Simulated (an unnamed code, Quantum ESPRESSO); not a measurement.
# SrO (P6_3/mmc): zone-centre phonons

Which modes does SrO (P6_3/mmc) have at the zone centre?

Program: Quantum ESPRESSO 7.5. Level of theory: DFT LDA, scalar-relativistic, plane waves, JTH PAW pseudopotentials. Results are calculated unless marked as measured.

## Step 1: The structure

It takes space group P6_3/mmc (No. 194, hexagonal). Conventional cell: a = 3.553 Å, b = 3.553 Å, c = 6.217 Å, α = 90.00°, β = 90.00°, γ = 120.00°. Sr has 6 O at 2.57 Å nearest. O has 6 Sr at 2.57 Å nearest. Farther neighbours and most contacts between anions are not listed.

## Step 2: A first look

Before anything dear is run, a loose run with smearing shows whether this is a metal and how far the cell is from rest.

Contents of probe.in:

```
&CONTROL
  calculation = 'scf'
  prefix      = 'x'
  outdir      = './tmp'
  pseudo_dir  = './pseudo'
  tprnfor     = .true.
  tstress     = .true.
  verbosity   = 'high'
/
&SYSTEM
  ibrav       = 0
  nat         = 4
  ntyp        = 2
  ecutwfc     = 50.0
  ecutrho     = 250.0
  occupations = 'smearing'
  smearing    = 'gaussian'
  degauss     = 0.01
/
&ELECTRONS
  conv_thr         = 1.0d-07
  mixing_beta      = 0.7
  electron_maxstep = 100
/
ATOMIC_SPECIES
 Sr     87.6200  Sr.upf
 O      15.9990  O.upf
CELL_PARAMETERS angstrom
     3.553288090    0.000000000    0.000000000
    -1.776644050    3.077237750    0.000000000
     0.000000000    0.000000000    6.217303980
ATOMIC_POSITIONS crystal
 Sr     0.333333330   0.666666670   0.250000000
 Sr     0.666666670   0.333333330   0.750000000
 O      0.000000000   0.000000000   0.000000000
 O      0.000000000   0.000000000   0.500000000
K_POINTS automatic
 6 6 4 0 0 0
```

On the command line:

```bash
> OMP_NUM_THREADS=1 mpirun -n 4 pw.x -nk 4 -in probe.in > probe.out
```

The log of the run:

```text
[banners, grids, parts of the stress and lines that vanish by symmetry left out]
Program PWSCF v.7.5
     file Sr.upf: wavefunction(s)  5S 0P 4D 0D renormalized
     file O.upf: wavefunction(s)  0S 2P 0P renormalized
[...]
kinetic-energy cutoff     =      50.0000  Ry
     charge density cutoff     =     250.0000  Ry
     scf convergence threshold =      1.0E-07
[...]
Exchange-correlation= SLA PW NOGX NOGC
                           (   1   4   0   0   0   0   0)
[...]
24 Sym. Ops., with inversion, found (12 have fractional translation)
[...]
(     0          1          0      )
                  (     0          0          1      )
[...]
(  0.0000000  1.0000000  0.0000000 )
                  (  0.0000000  0.0000000  1.0000000 )
[...]
(     0         -1          0      )       ( -0.0000000 )
[...]
(     0          0          1      )
[...]
( -0.8660254 -0.5000000  0.0000000 )
                  (  0.0000000  0.0000000  1.0000000 )
[...]
number of k points=    21  Gaussian smearing, width (Ry)=  0.0100
[...]
End of self-consistent calculation
[...]
the Fermi energy is     9.4068 ev
!    total energy              =    -587.57770858 Ry
[...]
convergence has been achieved in  10 iterations
[...]
atom    1 type  1   force =    -0.00000000   -0.00000000   -0.00000000
     atom    2 type  1   force =    -0.00000000   -0.00000000   -0.00000000
     atom    3 type  2   force =    -0.00000000   -0.00000000    0.00000000
     atom    4 type  2   force =     0.00000000    0.00000000   -0.00000000
[...]
Total force =     0.000000     Total SCF correction =     0.000000
[...]
total   stress  (Ry/bohr**3)                   (kbar)     P=      -59.79
[...]
XML data file, charge density, pseudopotentials, collected wavefunctions

   JOB DONE.
```

Wall time 6.2 s (4 MPI ranks of Arm Neoverse V2, shared host).

This step gave:

| Property | Result |
| --- | --- |
| volume per atom | 17.00 Å³ |
| pressure | -5.979 GPa |
| gap on the k-mesh | 2.869 eV |

A gap of 2.9 eV opens on this mesh, so the crystal is taken as an insulator; the start stands at -6.0 GPa.

## Step 3: Relaxation

Frequencies change by per cents with a per cent of volume, so the structure is first brought to rest at this level of theory.

Contents of relax.in:

```
&CONTROL
  calculation   = 'vc-relax'
  prefix        = 'x'
  outdir        = './tmp'
  pseudo_dir    = './pseudo'
  tprnfor       = .true.
  tstress       = .true.
  forc_conv_thr = 2.0d-05
  etot_conv_thr = 1.0d-07
  nstep         = 40
/
&SYSTEM
  ibrav       = 0
  nat         = 4
  ntyp        = 2
  ecutwfc     = 50.0
  ecutrho     = 250.0
  occupations = 'fixed'
  nbnd        = 18
/
&ELECTRONS
  conv_thr         = 1.0d-11
  mixing_beta      = 0.7
  electron_maxstep = 100
/
&IONS
/
&CELL
  press_conv_thr = 0.1
/
ATOMIC_SPECIES
 Sr     87.6200  Sr.upf
 O      15.9990  O.upf
CELL_PARAMETERS angstrom
     3.553288090    0.000000000    0.000000000
    -1.776644050    3.077237750    0.000000000
     0.000000000    0.000000000    6.217303980
ATOMIC_POSITIONS crystal
 Sr     0.333333330   0.666666670   0.250000000
 Sr     0.666666670   0.333333330   0.750000000
 O      0.000000000   0.000000000   0.000000000
 O      0.000000000   0.000000000   0.500000000
K_POINTS automatic
 6 6 4 0 0 0
```

On the command line:

```bash
> OMP_NUM_THREADS=1 mpirun -n 4 pw.x -nk 4 -in relax.in > relax.out
```

The log of the run:

```text
[banners, grids, parts of the stress and lines that vanish by symmetry left out]
[banner, memory and clock lines left out]
Program PWSCF v.7.5

[...]
kinetic-energy cutoff     =      50.0000  Ry
     charge density cutoff     =     250.0000  Ry
     scf convergence threshold =      1.0E-11
[...]
energy convergence thresh.=      1.0E-07
     force convergence thresh. =      2.0E-05
     press convergence thresh. =      1.0E-01
     Exchange-correlation= SLA PW NOGX NOGC
                           (   1   4   0   0   0   0   0)
[...]
24 Sym. Ops., with inversion, found (12 have fractional translation)
[...]
number of k points=    21
[...]
End of self-consistent calculation
[...]
highest occupied, lowest unoccupied level (ev):     8.0567   10.9255
!    total energy              =    -587.57770866 Ry
[...]
convergence has been achieved in  14 iterations
[...]
atom    1 type  1   force =     0.00000000    0.00000000   -0.00000000
     atom    2 type  1   force =    -0.00000000   -0.00000000    0.00000000
     atom    3 type  2   force =     0.00000000    0.00000000    0.00000000
     atom    4 type  2   force =    -0.00000000   -0.00000000   -0.00000000
     Total force =     0.000000     Total SCF correction =     0.000000
[...]
total   stress  (Ry/bohr**3)                   (kbar)     P=      -59.89
[...]
number of bfgs steps    =   0
[...]
CELL_PARAMETERS (angstrom)
[...]
ATOMIC_POSITIONS (crystal)
Sr               0.3333333300        0.6666666700        0.2500000000
Sr               0.6666666700        0.3333333300        0.7500000000
O                0.0000000000        0.0000000000        0.0000000000
O               -0.0000000000       -0.0000000000        0.5000000000
[...]
New effective cutoffs (rho, wfc):  255.45   51.13
[...]
End of self-consistent calculation
[...]
highest occupied, lowest unoccupied level (ev):     8.4253   11.3552
!    total energy              =    -587.58225424 Ry
[...]
convergence has been achieved in  11 iterations
[...]
atom    1 type  1   force =    -0.00000000    0.00000000    0.00000000
     atom    2 type  1   force =     0.00000000   -0.00000000   -0.00000000
     atom    3 type  2   force =     0.00000000    0.00000000    0.00000000
     atom    4 type  2   force =    -0.00000000   -0.00000000   -0.00000000
     Total force =     0.000000     Total SCF correction =     0.000000
[...]
total   stress  (Ry/bohr**3)                   (kbar)     P=      -35.39
[...]
number of bfgs steps    =   1
[...]
CELL_PARAMETERS (angstrom)
[...]
ATOMIC_POSITIONS (crystal)
[...]
New effective cutoffs (rho, wfc):  263.01   52.66
[...]
End of self-consistent calculation
[...]
highest occupied, lowest unoccupied level (ev):     8.9528   11.8776
!    total energy              =    -587.58427931 Ry
[...]
convergence has been achieved in  13 iterations
[...]
atom    1 type  1   force =    -0.00000000   -0.00000000   -0.00000000
     atom    2 type  1   force =    -0.00000000   -0.00000000   -0.00000000
     atom    3 type  2   force =    -0.00000000   -0.00000000    0.00000000
     atom    4 type  2   force =    -0.00000000   -0.00000000    0.00000000
     Total force =     0.000000     Total SCF correction =     0.000000
[...]
total   stress  (Ry/bohr**3)                   (kbar)     P=        4.83
[...]
Total force =     0.000000     Total SCF correction =     0.000000
[...]
total   stress  (Ry/bohr**3)                   (kbar)     P=       -0.38
[...]
number of bfgs steps    =   3
[...]
CELL_PARAMETERS (angstrom)
[...]
ATOMIC_POSITIONS (crystal)
[...]
New effective cutoffs (rho, wfc):  261.81   52.38
[...]
End of self-consistent calculation
[...]
highest occupied, lowest unoccupied level (ev):     8.8848   11.8166
!    total energy              =    -587.58432638 Ry
[...]
convergence has been achieved in   7 iterations
[...]
Total force =     0.000000     Total SCF correction =     0.000000
[...]
total   stress  (Ry/bohr**3)                   (kbar)     P=       -0.34
[...]
number of bfgs steps    =   4
[...]
CELL_PARAMETERS (angstrom)
[...]
ATOMIC_POSITIONS (crystal)
[...]
New effective cutoffs (rho, wfc):  261.79   52.36
[...]
End of self-consistent calculation
[...]
highest occupied, lowest unoccupied level (ev):     8.8855   11.8217
!    total energy              =    -587.58432967 Ry
[...]
convergence has been achieved in  11 iterations
[...]
Total force =     0.000000     Total SCF correction =     0.000000
[...]
total   stress  (Ry/bohr**3)                   (kbar)     P=       -0.03
[...]
number of bfgs steps    =   5
[...]
CELL_PARAMETERS (angstrom)
[...]
ATOMIC_POSITIONS (crystal)
[...]
New effective cutoffs (rho, wfc):  261.81   52.36
[...]
End of self-consistent calculation
[...]
highest occupied, lowest unoccupied level (ev):     8.8856   11.8222
!    total energy              =    -587.58432969 Ry
[...]
convergence has been achieved in   7 iterations
[...]
atom    1 type  1   force =     0.00000000    0.00000000   -0.00000000
     atom    2 type  1   force =    -0.00000000   -0.00000000    0.00000000
     atom    3 type  2   force =     0.00000000    0.00000000   -0.00000000
     atom    4 type  2   force =     0.00000000    0.00000000   -0.00000000
     Total force =     0.000000     Total SCF correction =     0.000000
[...]
total   stress  (Ry/bohr**3)                   (kbar)     P=        0.00
[...]
bfgs converged in   7 scf cycles and   6 bfgs steps
[...]
End of BFGS Geometry Optimization
     Final enthalpy           =    -587.5843296926 Ry
     File ./tmp/x.bfgs deleted, as requested
[...]
CELL_PARAMETERS (angstrom)
[...]
ATOMIC_POSITIONS (crystal)
[...]
O                0.0000000000        0.0000000000        0.0000000000
O               -0.0000000000       -0.0000000000        0.5000000000
[...]
Final scf calculation at the relaxed structure.
[...]
kinetic-energy cutoff     =      50.0000  Ry
     charge density cutoff     =     250.0000  Ry
     scf convergence threshold =      1.0E-13
[...]
press convergence thresh. =      1.0E-01
     Exchange-correlation= SLA PW NOGX NOGC
                           (   1   4   0   0   0   0   0)
[...]
24 Sym. Ops., with inversion, found (12 have fractional translation)
[...]
number of k points=    21
[...]
End of self-consistent calculation
[...]
highest occupied, lowest unoccupied level (ev):     8.8857   11.8223
!    total energy              =    -587.58376028 Ry
[...]
convergence has been achieved in  20 iterations
[...]
atom    1 type  1   force =     0.00000000    0.00000000   -0.00000000
     atom    2 type  1   force =    -0.00000000   -0.00000000    0.00000000
     atom    3 type  2   force =     0.00000000    0.00000000   -0.00000000
     atom    4 type  2   force =    -0.00000000   -0.00000000   -0.00000000
     Total force =     0.000000     Total SCF correction =     0.000000
[...]
total   stress  (Ry/bohr**3)                   (kbar)     P=        0.46
[...]
XML data file, charge density, pseudopotentials, collected wavefunctions
```

It took 47 s on 4 MPI ranks; 3.2 min of CPU time.

Relaxation path:

| step | energy less that of the first step (eV) | largest force (eV/Å) | pressure (GPa) | volume (Å³) |
| --- | --- | --- | --- | --- |
| 1 | 0.0000 | 0.0000 | -5.99 | 67.98 |
| 2 | -0.0618 | 0.0000 | -3.54 | 65.93 |
| 3 | -0.0894 | 0.0000 | 0.48 | 63.17 |
| 4 | -0.0900 | 0.0000 | -0.04 | 63.49 |
| 5 | -0.0900 | 0.0000 | -0.03 | 63.48 |
| 6 | -0.0901 | 0.0000 | 0.00 | 63.45 |
| 7 | -0.0901 | 0.0000 | 0.00 | 63.45 |
| 8 | -0.0823 | 0.0000 | 0.05 | 63.45 |

| conventional cell, symmetrised | before | after | change |
| --- | --- | --- | --- |
| a (Å) | 3.553 | 3.472 | -2.3 % |
| b (Å) | 3.553 | 3.472 | -2.3 % |
| c (Å) | 6.217 | 6.078 | -2.2 % |
| volume (Å³/atom) | 17.00 | 15.86 | -6.7 % |

The last row of the table of steps is pw.x's closing run on a basis chosen anew for the final cell, so its energy can jump.

Read from the output:

| Item | Value |
| --- | --- |
| volume per atom | 15.86 Å³ |
| pressure | 0.04600 GPa |
| gap on the k-mesh | 2.937 eV |

The volume changes by -6.7 % from the cell with which this run began.

## Step 4: Self-consistent run for the response

The response is built on this ground state, so it is converged far tighter than an energy would need. With a gap, occupations are fixed, which also allows the response to an electric field.

Contents of scf.in:

```
&CONTROL
  calculation = 'scf'
  prefix      = 'x'
  outdir      = './tmp'
  pseudo_dir  = './pseudo'
  tprnfor     = .true.
  tstress     = .true.
/
&SYSTEM
  ibrav       = 0
  nat         = 4
  ntyp        = 2
  ecutwfc     = 50.0
  ecutrho     = 250.0
  occupations = 'fixed'
  nbnd        = 18
/
&ELECTRONS
  conv_thr         = 1.0d-12
  mixing_beta      = 0.7
  electron_maxstep = 100
/
ATOMIC_SPECIES
 Sr     87.6200  Sr.upf
 O      15.9990  O.upf
CELL_PARAMETERS angstrom
     3.472014411    0.000000000    0.000000000
    -1.736007208    3.006852681    0.000000000
     0.000000000    0.000000000    6.077827683
ATOMIC_POSITIONS crystal
 Sr     0.333333333   0.666666667   0.250000000
 Sr     0.666666667   0.333333333   0.750000000
 O      0.000000000   0.000000000   0.000000000
 O      0.000000000   0.000000000   0.500000000
K_POINTS automatic
 6 6 4 0 0 0
```

On the command line:

```bash
> OMP_NUM_THREADS=1 mpirun -n 4 pw.x -nk 4 -in scf.in > scf.out
```

The log of the run:

```text
[banners, grids, parts of the stress and lines that vanish by symmetry left out]
[banner, memory and clock lines left out]
Program PWSCF v.7.5

[...]
kinetic-energy cutoff     =      50.0000  Ry
     charge density cutoff     =     250.0000  Ry
     scf convergence threshold =      1.0E-12
[...]
Exchange-correlation= SLA PW NOGX NOGC
                           (   1   4   0   0   0   0   0)
[...]
24 Sym. Ops., with inversion, found (12 have fractional translation)
[...]
number of k points=    21
[...]
End of self-consistent calculation
[...]
highest occupied, lowest unoccupied level (ev):     8.8857   11.8223
!    total energy              =    -587.58376024 Ry
[...]
convergence has been achieved in  17 iterations
[...]
atom    1 type  1   force =     0.00000000    0.00000000   -0.00000000
     atom    2 type  1   force =     0.00000000   -0.00000000    0.00000000
     atom    3 type  2   force =     0.00000000    0.00000000    0.00000000
     atom    4 type  2   force =     0.00000000   -0.00000000   -0.00000000
     Total force =     0.000000     Total SCF correction =     0.000000
[...]
total   stress  (Ry/bohr**3)                   (kbar)     P=        0.46
[...]
XML data file, charge density, pseudopotentials, collected wavefunctions
```

It took 9.4 s on 4 MPI ranks.

The cell stands at 0.046 GPa, close enough for phonons.

(Part 1 of 3 ends here.)

[Host names and launcher messages were left out of these logs when they were recorded.]

[Logs are printed without paths, hosts, clocks, repeated set-up lines and the standing remarks that a program may print on its own settings, such as how far it seeks lower states.]

[Hosts, paths, dates, database ids (printed as entryN), source tags and the programs' standing remarks are cut or masked in the printed files.]
